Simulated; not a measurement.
All by the program, PBE, independent particles, without spin-orbit coupling, without spin polarisation; meshes and broadenings differ.

Order these by Drude plasma energy along the first axis, lowest first.
A. HfB2 (P6/mmm), 9.9 Å³ an atom
B. AlCr4B (I422), 11.1 Å³ an atom
C. Al2Pt (Fm-3m), 17.2 Å³ an atom
D. TiAl3 (I4/mmm), 15.6 Å³ an atom

B (2.64 eV), D (4.34 eV), A (4.74 eV), C (7.95 eV).

For reference: AlCr4B, a metal, with a Drude term, main peak of the conductivity above 1 eV at 3.54 eV; HfB2, a metal, with a Drude term, main peak of the conductivity above 1 eV at 8.69 eV; TiAl3, a metal, with a Drude term, main peak of the conductivity above 1 eV at 4.39 eV; Al2Pt, a metal, with a Drude term, main peak of the conductivity above 1 eV at 8.47 eV.

Note: cells built here by substitution need not match a known phase.

Wall times in the study that this comes from, which may hold more runs than are used here (cutoff 420 eV), on shared hosts:

| run | level | formula | atoms | k-mesh | dense mesh | hardware | wall time |
| --- | --- | --- | --- | --- | --- | --- | --- |
| cell relaxation | PBE, spin-polarised | AlCr4B | 6 | 7×7×7 | – | 2 threads of Arm Neoverse V2 | 82 s |
| SCF and bands | PBE, spin-polarised | AlCr4B | 6 | 7×7×7 | – | 2 threads of Arm Neoverse V2 | 27 s |
| SCF and optical response | PBE | AlCr4B | 6 | 9×9×9 | 9×9×9 | 2 threads of Arm Neoverse V2 | 12 min |
| SCF and bands | PBE | HfB2 | 3 | 8×8×7 | – | 4 threads of Arm Neoverse V1 | 0.94 s |
| SCF and optical response | PBE | HfB2 | 3 | 11×11×9 | 12×12×10 | 4 threads of Arm Neoverse V1 | 2.4 min |
| SCF and bands | PBE | TiAl3 | 4 | 8×8×8 | – | 4 threads of Intel Xeon Platinum 8488C (Sapphire Rapids) | 2.6 s |
| SCF and optical response | PBE | TiAl3 | 4 | 11×11×11 | 12×12×12 | 4 threads of Intel Xeon Platinum 8488C (Sapphire Rapids) | 22 s |
| SCF and bands | PBE | Al2Pt | 3 | 7×7×7 | – | 2 threads of Intel Xeon Platinum 8259CL at 2.50GHz (Skylake/Cascade Lake) | 9.4 s |
| SCF and optical response | PBE | Al2Pt | 3 | 9×9×9 | 12×12×12 | 2 threads of Intel Xeon Platinum 8259CL at 2.50GHz (Skylake/Cascade Lake) | 31 s |
